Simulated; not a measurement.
Computed results, one entry a study.

### MnCO3: which magnetic order is lowest

The structure is trigonal, space group R3c (No. 161). Conventional cell: a = 4.778 Å, b = 4.778 Å, c = 15.508 Å, α = 90.00°, β = 90.00°, γ = 120.00°. Nearest to Mn lie 6 O at 2.18 to 2.19 Å. Nearest to C lie 3 O at 1.29 Å. Nearest to O lie 1 C at 1.29 Å and 2 Mn at 2.18 to 2.19 Å. Farther neighbours and most contacts between anions are not listed.

```xyz
10
Lattice="2.3889 1.3792 5.1692 -2.3889 1.3792 5.1692 0.0000 -2.7585 5.1692" Properties=species:S:1:pos:R:3 pbc="T T T"
Mn    0.0000    0.0000   15.3505
Mn    0.0000    0.0000    7.5968
C     0.0000    0.0000   11.4806
C     0.0000    0.0000    3.7268
O    -0.6429   -1.6383    8.8945
O     1.7402    0.2624    8.8945
O    -1.0974    1.3759    8.8945
O     1.0974   -1.3826    6.3100
O    -1.7460   -0.2590    6.3100
O     0.6487    1.6416    6.3100
```

```
method                            : PBE with U = 4 eV on Mn d; plane-wave spin-polarised DFT, collinear, PAW, self-consistent single point; PAW set soft_1 (and 2 further levels or steps)
program                           : unnamed code
settings of one run               : cutoff 420 eV, 6×6×6 k-mesh, Fermi-Dirac occupations, smearing width 0.05 eV, start orbitals atoms, PAW set soft 1
cost                              : 4 runs, 20 min in all on 4 threads of Arm Neoverse V1, shared host (the runs of this entry)
notes                             : In doubt: warnings of the run leave room for a lower electronic state (in some of the runs), so energies may not be the lowest and differences between runs may mislead. Functional: PBE with U = 4 eV on Mn d. The cell is a computed entry of a database, at its computed volume; whether it is the phase that this substance takes at low temperature was not checked, so the results belong to this structure alone.
lowest state found                : antiferromagnetic (initial antiferro +−)
largest site moment in that state : 4.27 μB
net moment a cell in that state   : 0 μB
next state                        : ferromagnetic, 13.6 meV a magnetic atom higher
```

Of the runs that finished, the antiferromagnetic state from the start «antiferro +−» lies lowest, with moments up to 4.27 μB, 14 meV a magnetic atom below the next, a ferromagnetic state. The moments on Mn change by no more than 1 % between the orders, so they keep their size.

[Logs and program files are shortened in this print: banners, set-up blocks, solver, clock and traceback lines can be left out without a mark of their own.]

[Logs are printed without paths, hosts, clocks, repeated set-up lines and the standing remarks that a program may print on its own settings, such as how far it seeks lower states.]

[Hosts, paths, dates, database ids (printed as entryN), source tags and the programs' standing remarks are cut or masked in the printed files.]

[Where a cell is said to come from a database of computed structures, the database is the Materials Project.]
